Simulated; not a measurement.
## Bands by layer and vacuum level of the (100) face of In (6-atom slab)

Wanted: the bands by layer, the work function or ionisation potential, and valence spectra of the (100) face of In (6-atom slab).

Calculated with an electronic-structure code; DFT, PBE, plane-wave PAW, default files, scalar-relativistic, in the first sound run; inputs show where later runs differ.

## Step 1: The structure

The structure is tetragonal, space group I4/mmm (No. 139). Conventional cell: a = 3.251 Å, b = 3.251 Å, c = 4.947 Å, α = 90.00°, β = 90.00°, γ = 90.00°. In has 12 In at 3.25 to 3.38 Å nearest.

## Step 2: The crystal that the slab is cut from

The crystal itself, as given and without relaxation, is the reference for what the surface changes.

Contents of input.yaml:

```yaml
crystal:
  lattice:
    - [-1.62547, 1.62547, 2.4737]
    - [1.62547, -1.62547, 2.4737]
    - [1.62547, 1.62547, -2.4737]
  atoms:
    - { symbol: In, position: [0.0, 0.0, 0.0] }
kpoints:
  mp_grid: { grid: [18, 18, 18] }
scf:
  occupations: { method: fermi_dirac, width: 0.05 }
  n_extra_bands: 12
hamiltonian:
  xc: pbe
  pseudopotentials: { kind: paw }
output:
  forces: true
  stress: true
  efg: { contact_densities: true }
  dos:
    projected: true
    de: 0.05
    e_range: [-30, 12]
    nscf_kmesh: { grid: [24, 24, 24] }
```

Started as:

```sh
$ dft run input.yaml --threads 4 --pin off --max-ram 12288MiB --backend cpu --events-out ev --progress --plain --runs-dir out
```

Numbers of over 12 decimals in the logs are rounded to 6 here.

The program printed:

```text
scf.n_extra_bands = 12 over 7 filled bands (N_el = 13.0): the run solves 19 bands
In: output.efg is read without spin–orbit coupling, which moves field gradients at and beside such atoms by some per cent and up to a factor of two; PAW files take it under magnetization.noncollinear and magnetization.spin_orbit
Engine: dft, aarch64-unknown-linux-gnu
Pseudopotentials: kind: paw
Pseudopotential: In, paw, valence charge 13, recommended cutoff 420 eV (normal), In.paw
Functional definition: PBE
  parameter kappa = 0.804
  parameter beta = 0.066725
  exchange = pbe_x(kappa = kappa, mu = beta*pi^2/3)
  correlation = pbe_c(beta = beta)
Crystal: 1 atoms, lattice volume = 26.144 Å³
Basis set: ecut = 420 eV, 533 PW (Γ), exchange–correlation on 48×48×48 points (8 copies of the dense FFT grid, shifted against one another)
Bands: 19, of which v1, the nominal top of the filled ones, is band 7 counted from 1 (6 counted from 0)
Symmetry: 16 space group operations
Space group: I4/mmm (ITA 139), of the structure as read, at distance tolerance 3.0e-5 Å
k-points: 480 of 5832
Non-local potential: In, projectors of the file, l = 0: 2, l = 1: 2, l = 2: 2, l = 3: 2
PAW form: soft (Blöchl's): semilocal exchange-correlation on the pseudo side does not see the compensation charge
PAW one-centre angular grid: In, 590 points (default); XC on 64 Gauss nodes
Initial density: superposition of atomic densities (neutral atoms: chi_scale 0, normalization atom), corrected by the library's trained network
Initial wavefunctions: pseudopotential atomic-orbital guess
Functional: x = pbe(κ = 0.804, μ = 0.219515), c = pbe(β = 0.066725)
SCF iter   1: F=—  HF=-5597.838641 eV  |F-HF|=—  |Δ(HF+E_count)|=         —  Δρ=9.23e-4  dr2=1.86e-4  ethr=1.77e-3  ⟨swp⟩=5.2  Hψ=46198  notcnv=0  defer=1073
preconditioner: auto → none  [metal: Δε(μ)=0.010 eV  Ē_g=28.910 eV  σ=0.050 eV  W_gap=0.05  n_scr=8 (ndim 8)  ℏωp=26.2 eV  f_vac=0.000  D(μ)=0.52/eV (n_scr^D=0)  sad-step TF]
SCF iter   2: F=—  HF=-5597.838361 eV  |F-HF|=—  |Δ(HF+E_count)|=   2.81e-4  Δρ=6.12e-4  dr2=9.14e-5  ethr=1.43e-6  ⟨swp⟩=2.3  Hψ=15593  notcnv=0  defer=1890
SCF iter   3: F=—  HF=-5597.838380 eV  |F-HF|=—  |Δ(HF+E_count)|=   1.89e-5  Δρ=1.79e-4  dr2=5.88e-6  ethr=7.03e-7  ⟨swp⟩=2.5  Hψ=9498  notcnv=0  defer=1890
SCF iter   4: F=—  HF=-5597.838374 eV  |F-HF|=—  |Δ(HF+E_count)|=   5.30e-6  Δρ=4.80e-5  dr2=5.49e-7  ethr=4.52e-8  ⟨swp⟩=2.0  Hψ=8611  notcnv=0  defer=1890
SCF iter   5: F=—  HF=-5597.838374 eV  |F-HF|=—  |Δ(HF+E_count)|=   4.18e-7  Δρ=2.82e-5  dr2=9.79e-8  ethr=4.22e-9  ⟨swp⟩=2.0  Hψ=9304  notcnv=0  defer=1890
SCF iter   6: F=-5597.838374 eV  HF=-5597.838374 eV  |F-HF|=5.48e-8  |Δ(HF+E_count)|=   1.55e-7  Δρ=1.20e-5  dr2=2.00e-8  ethr=7.53e-10  ⟨swp⟩=8.9  Hψ=39180  notcnv=0
SCF 1 converged in 6 iterations: F = -5597.838374 eV  dr2 = 2.00e-8
  greatest PAW one-centre occupation: 0.981 electrons in one spin orbital (limit 2), on the In atom at site 0 (counted from 0), in its partial waves of l = 2
NSCF: frozen V_eff on 1063 k-points
SCF converged after 6 iterations
Free energy (F): -5597.838374 eV
Harris-Foulkes:  -5597.838374 eV  (|F-HF|=5.48e-8)
Internal energy: -5597.834187 eV  (E = F + TS)
E sigma→0 (E₀):  -5597.836280 eV
Entropy (-TS):   -0.004187 eV (-4.187 meV/atom)
Fermi energy:    10.269077 eV
--- Per-component energies (eV) ---
  E_band       = -23.282059
  E_kinetic    = 241.438657
  E_local      = -1074.576632  (includes V_loc(G=0)·N_el)
  E_nonlocal   = 366.071956
  E_hartree    = 421.397284
  E_xc         = -216.066506
  E_vxc        = -100.073434  (∫ρ·V_xc dr)
  E_paw        = -4152.131825  (= ΣΔE_a)
  E_vpaw       = -298.942005  (= ΣTr[D̂ρ^β])
  E_aug_tail   = 0.000025  (compensation charges beyond the density's cutoff)
  E_ewald      = -1183.967147
  E_smearing   = -0.004187  (= −TS)
  E_closure    = -0.000000  (closes the sum)
  Σ components = -5597.838374   (vs F -5597.838374, Δ=0.00e0)
--- Forces (eV/Å), atoms counted from 1 ---
  atom   1  In    -0.00000000    -0.00000000     0.00000000
  max |Σ_I F_I| component: 8.63e-32 eV/Å
--- Stress (GPa, compression-positive) ---
        1.980664      -0.000000      -0.000000
       -0.000000       1.980664       0.000000
       -0.000000       0.000000       2.068599
  P = ⅓ Tr σ = 2.0100 GPa (20.100 kbar)
--- PAW observables at the nuclei: V_zz in 10²¹ V/m², potentials from the cell's mean, atoms counted from 1 ---
  atom   1  In V_zz =    +2.126731   η = 0.0000   by run symmetry: allowed
            electrostatic potential = -7940.394883 V   contact ρ = 1133079.225189 e/Å³
--- Band table (eV; the first three rows and the last of 480) ---
  k-point 0: bands = [... 3 lower, -4.2541, -4.1494, 0.7193, 20.8165, 20.8165, 20.9895, 21.8366, 24.2129, ... 8 higher]
  k-point 1: bands = [... 3 lower, -4.2505, -4.1551, 0.8137, 20.1864, 20.3659, 20.4564, 21.3838, 24.9373, ... 8 higher]
  k-point 2: bands = [... 3 lower, -4.2437, -4.1691, 1.0984, 18.9932, 19.1968, 19.6383, 20.5743, 24.7420, ... 8 higher]
  k-point 479: bands = [... 3 lower, -4.0155, -4.0155, 7.3436, 7.5945, 15.0033, 15.0033, 18.4535, 18.4667, ... 8 higher]
```

It took 8.4 s on 4 threads of Arm Neoverse V1, shared host; peak memory 0.56 GiB.

This step gave:

- free energy: -5597.8384 eV
- energy at zero smearing: -5597.8363 eV
- smearing term TS: 0.004187 eV
- Fermi energy: 10.27 eV
- symmetry operations: 16
- pressure: 2.010 GPa
- zero of energy: Fermi level
- share of occupied states in no projected shell: 0.0014 of the occupied states in the window
- DOS at the Fermi level: 0.4098 states/eV/cell

The DOS has structure finer than the step of the table below, so its rows give means over 1 eV, whole bins alone (the curve runs from -16.4 to 11.9 eV). Peaks (eV: height): total -14.7: 25.2, -14.4: 23.6; In 5p -14.7: 0.0923, -0.9: 0.406, 3.9: 0.568; In 5s -14.7: 0.0576, -4.3: 0.253, 0.4: 0.143; In 4d -14.7: 25.1, -14.4: 23.6.

Table of DOS by E, zero at the Fermi level; means over each step; values in states/eV/cell:

```
E (eV)    total    In 5p    In 5s    In 4d
   -15     5.52   0.0179  0.00813     5.50
   -14     4.48  0.00929  0.00162     4.46
   -13        0        0        0        0
   -12        0        0        0        0
   -11        0        0        0        0
   -10  0.00185   1.6e-4  0.00169        0
    -9    0.110   0.0390   0.0707   1.0e-4
    -8    0.191   0.0967   0.0929   7.1e-4
    -7    0.245    0.134    0.109  0.00168
    -6    0.292    0.158    0.131  0.00268
    -5    0.344    0.170    0.170  0.00364
    -4    0.391    0.158    0.227  0.00419
    -3    0.365    0.165    0.195  0.00265
    -2    0.361    0.225    0.131  0.00230
    -1    0.473    0.348    0.117  0.00328
     0    0.452    0.304    0.137  0.00264
     1    0.496    0.348    0.132  0.00271
     2    0.524    0.387    0.113  0.00249
     3    0.586    0.454   0.0936  0.00223
     4    0.667    0.540   0.0740  0.00189
     5    0.651    0.534   0.0553  0.00151
     6    0.568    0.466   0.0393  0.00108
     7    0.512    0.404   0.0276   6.8e-4
     8    0.579    0.303   0.0224   4.0e-4
     9    0.725    0.245   0.0170   2.4e-4
    10    0.785    0.181  0.00954   1.4e-4
    11    0.761   0.0966  0.00343   8.5e-5
```

Simulated valence spectra by photon energy, shown to 13 eV, since a deeper line would dwarf them at some energies; the 100 % can be that line's tail at the edge; this run's widths, added to any smearing of the DOS itself: Gaussian 0.2 eV, Lorentzian 0.1 eV plus 0.05 an eV of depth. Intensity against binding energy, zero at the Fermi level; values in % of the maximum within 13 eV:

```
binding energy (eV)  21.2 eV  100 eV  150 eV  1486.7 eV  9251.7 eV
                 -1     1.73    1.30    1.58       1.30       2.85
                  0     40.3    5.88    11.7       5.96       37.7
                  1     96.5    10.6    22.1       11.2       71.5
                  2     61.3    9.90    20.2       9.81       66.9
                  3     46.4    11.8    23.9       11.1       81.4
                  4     43.6    13.3    26.3       12.3       89.4
                  5     45.1    11.7    22.3       11.2       72.6
                  6     41.3    10.7    19.3       10.3       59.6
                  7     34.5    10.4    17.5       10.1       50.8
                  8     24.8    10.6    16.3       10.3       43.2
                  9     11.3    11.4    15.1       11.1       33.1
                 10     2.11    13.1    13.8       13.0       17.0
                 11    0.927    20.8    21.1       20.8       22.2
                 12        -    40.0    40.1       40.0       40.6
```

Recipe: projected DOS times atomic cross section and asymmetry factor (unpolarised light, 54.7° from the beam), occupied states only, Fermi edge at 300 K, a Lorentzian width of 0.1 eV growing by 0.05 eV per eV of binding energy, and a resolution of 0.2 eV. Curves are cut 10 eV under the photon energy, above any shell that the free atom's threshold puts out of reach, or at the lower edge of the window: 11.2 eV at 21.2 eV, 16.4 eV at 100 eV, 16.4 eV at 150 eV, 16.4 eV at 1486.7 eV and 16.4 eV at 9251.7 eV. Matrix elements of the solid and inelastic losses aren't modelled, nor non-dipole terms, which matter above 3 keV.

How the area divides among the shells (%):

```
shell  21.2 eV  100 eV  150 eV  1486.7 eV  9251.7 eV
In 5s      1.7     2.6     5.5        2.1       17.9
In 5p     98.3     0.9     2.1        1.3        5.4
In 4d      0.0    96.5    92.3       96.7       76.7
```

Cross sections used, in Mb an electron:

```
shell  21.2 eV  100 eV  150 eV  1486.7 eV  9251.7 eV
In 5s   0.0079   0.026   0.016     5.0e-4     1.4e-5
In 5p     0.37  0.0074  0.0050     2.4e-4     3.4e-6
In 4d        -    0.13   0.037     0.0031     8.1e-6
```

At the Fermi level the DOS is 0.41 states/eV a cell, and on the broadened curves In 5p holds 65 % of the total there.

## Step 3: Relaxation

System of this step: In. The cell holds 6 atoms: 6 In. Its edges and angles: a = 3.251 Å, b = 4.947 Å, c = 21.127 Å, α = 90.0°, β = 90.0°, γ = 90.0°. It derives from In. How the cell was made: stoichiometric; both faces alike. Regions: L1, 1 atom (1 In); L2, 1 atom (1 In); L3, 1 atom (1 In); mid, 1 atom (1 In); rest, 2 atoms (2 In). Vacuum lies along c.

The cut or typed positions aren't at rest, and spectra shift with geometry, so the relaxation comes first. 2 atoms are held to stand for the bulk.

Contents of input.yaml:

```yaml
crystal:
  lattice:
    - [3.25094, 0.0, 0.0]
    - [0.0, 4.9474, 0.0]
    - [0.0, 0.0, 21.12735]
  atoms:
    - { symbol: In, position: [1.0, 1.0, 0.692341917] }
    - { symbol: In, position: [0.5, 0.5, 0.61540515] }
    - { symbol: In, position: [1.0, 1.0, 0.538468383] }
    - { symbol: In, position: [0.5, 0.5, 0.461531617] }
    - { symbol: In, position: [1.0, 1.0, 0.38459485] }
    - { symbol: In, position: [0.5, 0.5, 0.307658083] }
kpoints:
  mp_grid: { grid: [10, 6, 1] }
scf:
  occupations: { method: fermi_dirac, width: 0.05 }
  n_extra_bands: 8
hamiltonian:
  xc: pbe
  pseudopotentials: { kind: paw }
output:
  forces: true
  write_potential: true
  volumetric_format: []
relax:
  f_tol: 0.03
  max_steps: 45
  constraints: [{ sites: [2, 3] }]
```

The program printed:

```text
[...]
Crystal: 6 atoms, lattice volume = 339.806 Å³
Basis set: ecut = 420 eV, 6685 PW (Γ), exchange–correlation on 48×72×288 points (8 copies of the dense FFT grid, shifted against one another)
Bands: 47, of which v1, the nominal top of the filled ones, is band 39 counted from 1 (38 counted from 0)
Symmetry: 8 space group operations
[...]
k-points: 24 of 60
[...]
SCF iter   1: F=—  HF=-33586.347161 eV  |F-HF|=—  |Δ(HF+E_count)|=         —  Δρ=1.13e-3  dr2=1.82e-2  ethr=1.77e-3  ⟨swp⟩=7.0  Hψ=4287  notcnv=0  defer=3
[...]
SCF iter   6: F=-33586.338299 eV  HF=-33586.338299 eV  |F-HF|=3.98e-7  |Δ(HF+E_count)|=   1.70e-6  Δρ=1.17e-5  dr2=7.33e-7  ethr=1.46e-8  ⟨swp⟩=9.0  Hψ=9697  notcnv=0
SCF 1 converged in 6 iterations: F = -33586.338299 eV  dr2 = 7.33e-7
[...]
relax step   1: F+E_penalty+E_count = -33586.33829888 eV  Δ(F+E_penalty+E_count) = +0.000e0 eV  max|allowed force component| = 1.145e-1 eV/Å  Δτ_max = 0.0000 Å  (6 SCF iters, dr2 threshold 2.25e-5 eV, accepted)
[...]
iter 1 solved again at ethr=2.00e-6 eV; its pass at ethr=3.10e-3 eV (dr2=1.56e-3 eV) is discarded
[...]
SCF iter   6: F=-33586.346651 eV  HF=-33586.346651 eV  |F-HF|=4.37e-9  |Δ(HF+E_count)|=   4.29e-8  Δρ=1.85e-6  dr2=1.97e-8  ethr=1.28e-10  ⟨swp⟩=8.4  Hψ=9097  notcnv=0
SCF 2 converged in 6 iterations: F = -33586.346651 eV  dr2 = 1.97e-8
relax step   2: F+E_penalty+E_count = -33586.34665106 eV  Δ(F+E_penalty+E_count) = -8.352e-3 eV  max|allowed force component| = 4.678e-2 eV/Å  Δτ_max = 0.0392 Å  (6 SCF iters, accepted)
SCF iter   1: F=—  HF=-33586.348473 eV  |F-HF|=—  |Δ(HF+E_count)|=         —  Δρ=3.83e-4  dr2=1.38e-3  ethr=1.07e-5  ⟨swp⟩=4.2  Hψ=3195  notcnv=0  defer=26
[...]
SCF iter   6: F=-33586.348422 eV  HF=-33586.348422 eV  |F-HF|=2.70e-9  |Δ(HF+E_count)|=   2.87e-8  Δρ=1.17e-6  dr2=7.17e-9  ethr=1.28e-10  ⟨swp⟩=9.7  Hψ=8289  notcnv=0
SCF 3 converged in 6 iterations: F = -33586.348422 eV  dr2 = 7.17e-9
relax step   3: F+E_penalty+E_count = -33586.34842249 eV  Δ(F+E_penalty+E_count) = -1.771e-3 eV  max|allowed force component| = 6.631e-3 eV/Å  Δτ_max = 0.0239 Å  (6 SCF iters, accepted)
NSCF: frozen V_eff on 24 k-points
the band table was solved once a step of the walk had ended and its energy, with any forces and stress, was formed, with the checks that follow a solve (5542 applications of the Hamiltonian). They found nothing against the state; the energy, forces and stress were not computed again (output.eigenvalues in the input reference)
WARN: The output density's exchange-correlation potential varies sharply where the density is thin. Do not read a vacuum level from v_tot or v_xc, or from such a field of the output density. On a cell that repeats whose density bears no net charge and no dipole along the vacuum's axis use v_es (v_loc + v_h of the components); under efield.dipole_correction with no amplitude use v_es + v_field, which holds any externa [...]
SCF converged after 6 iterations
Free energy (F): -33586.348422 eV
[...]
Internal energy: -33586.324905 eV  (E = F + TS)
E sigma→0 (E₀):  -33586.336664 eV
Entropy (-TS):   -0.023518 eV (-3.920 meV/atom)
Fermi energy:    2.738709 eV
[...]
--- Forces (eV/Å), atoms counted from 1 ---
  atom   1  In     0.00000000     0.00000000     0.00663114
  atom   2  In     0.00000000     0.00000000     0.00267567
  atom   3  In     0.00000000     0.00000000    -0.10650536
  atom   4  In     0.00000000     0.00000000     0.10650536
  atom   5  In     0.00000000     0.00000000    -0.00267567
  atom   6  In     0.00000000     0.00000000    -0.00663114
  max |Σ_I F_I| component: 3.47e-18 eV/Å
--- Band table (eV; the first three rows and the last of 24) ---
  k-point 0: bands = [... 35 lower, 0.0376, 0.4702, 1.5099, 2.2471, 3.1216, 3.2894, 3.7923, 5.2335, ... 4 higher]
  k-point 1: bands = [... 35 lower, -1.0361, 1.1452, 1.4709, 2.4527, 3.3822, 3.6888, 4.4102, 5.4853, ... 4 higher]
  k-point 2: bands = [... 35 lower, -1.6493, 0.3400, 1.0787, 2.6230, 3.3396, 4.8654, 5.7286, 5.8074, ... 4 higher]
  k-point 23: bands = [... 35 lower, -0.2574, 0.6964, 0.6964, 0.9164, 0.9164, 2.1669, 2.1669, 3.8032, ... 4 higher]
--- Relaxed structure (3 steps of the walk, 3 accepted, 0 SCFs on fresh bases) ---
  F+E_penalty+E_count = -33586.34842249 eV   max|allowed force component| = 6.631e-3 eV/Å
  atoms:
    - { symbol: In, position: [1.0, 1.0, 0.689355] }
    - { symbol: In, position: [0.5, 0.5, 0.616954] }
    - { symbol: In, position: [1.0, 1.0, 0.538468383] }
    - { symbol: In, position: [0.5, 0.5, 0.461531617] }
    - { symbol: In, position: [1.0, 1.0, 0.383046] }
    - { symbol: In, position: [0.5, 0.5, 0.310645] }
```

It took 17 s on 4 threads; peak memory 0.94 GiB; 66 s of CPU time.

Relaxation path:

```
step  energy less that of the first step (eV)  largest force component (eV/Å)
   1                                   0.0000                          0.1145
   2                                  -0.0084                          0.0468
   3                                  -0.0101                          0.0066
```

Forces are held to the 8 operations that the run works with; a distortion that breaks them can't arise in this run.

The atoms that moved most (Å):

```
atom     dx     dy      dz  length
 In1  0.000  0.000  -0.063   0.063
 In6  0.000  0.000   0.063   0.063
 In2  0.000  0.000   0.033   0.033
 In5  0.000  0.000  -0.033   0.033
```

The relaxed structure:

```xyz
6
Lattice="3.2509 0.0000 0.0000 0.0000 4.9474 0.0000 0.0000 0.0000 21.1273" Properties=species:S:1:pos:R:3
In    3.2509    4.9474   14.5643
In    1.6255    2.4737   13.0346
In    3.2509    4.9474   11.3764
In    1.6255    2.4737    9.7509
In    3.2509    4.9474    8.0928
In    1.6255    2.4737    6.5631
```

Numbers from this step:

* free energy: -33586.3484 eV
* energy at zero smearing: -33586.3367 eV
* smearing term TS: 0.02352 eV
* Fermi energy: 2.739 eV
* symmetry operations: 8
* work function, upper face: 3.768 eV
* work function, lower face: 3.768 eV

The relaxation ends 1.7 meV an atom lower, with a largest force component of 0.0066 eV/Å on the free atoms.

(Part 1 of 3 ends here.)

[Logs are printed without paths, hosts, clocks, repeated set-up lines and the standing remarks that a program may print on its own settings, such as how far it seeks lower states.]

[Hosts, paths, dates, database ids (printed as entryN), source tags and the programs' standing remarks are cut or masked in the printed files.]

[Maps of the electrostatic potential energy from the program leave out the sawtooth potential of an applied field or a dipole correction, so their vacuum need not be flat; work functions include it.]
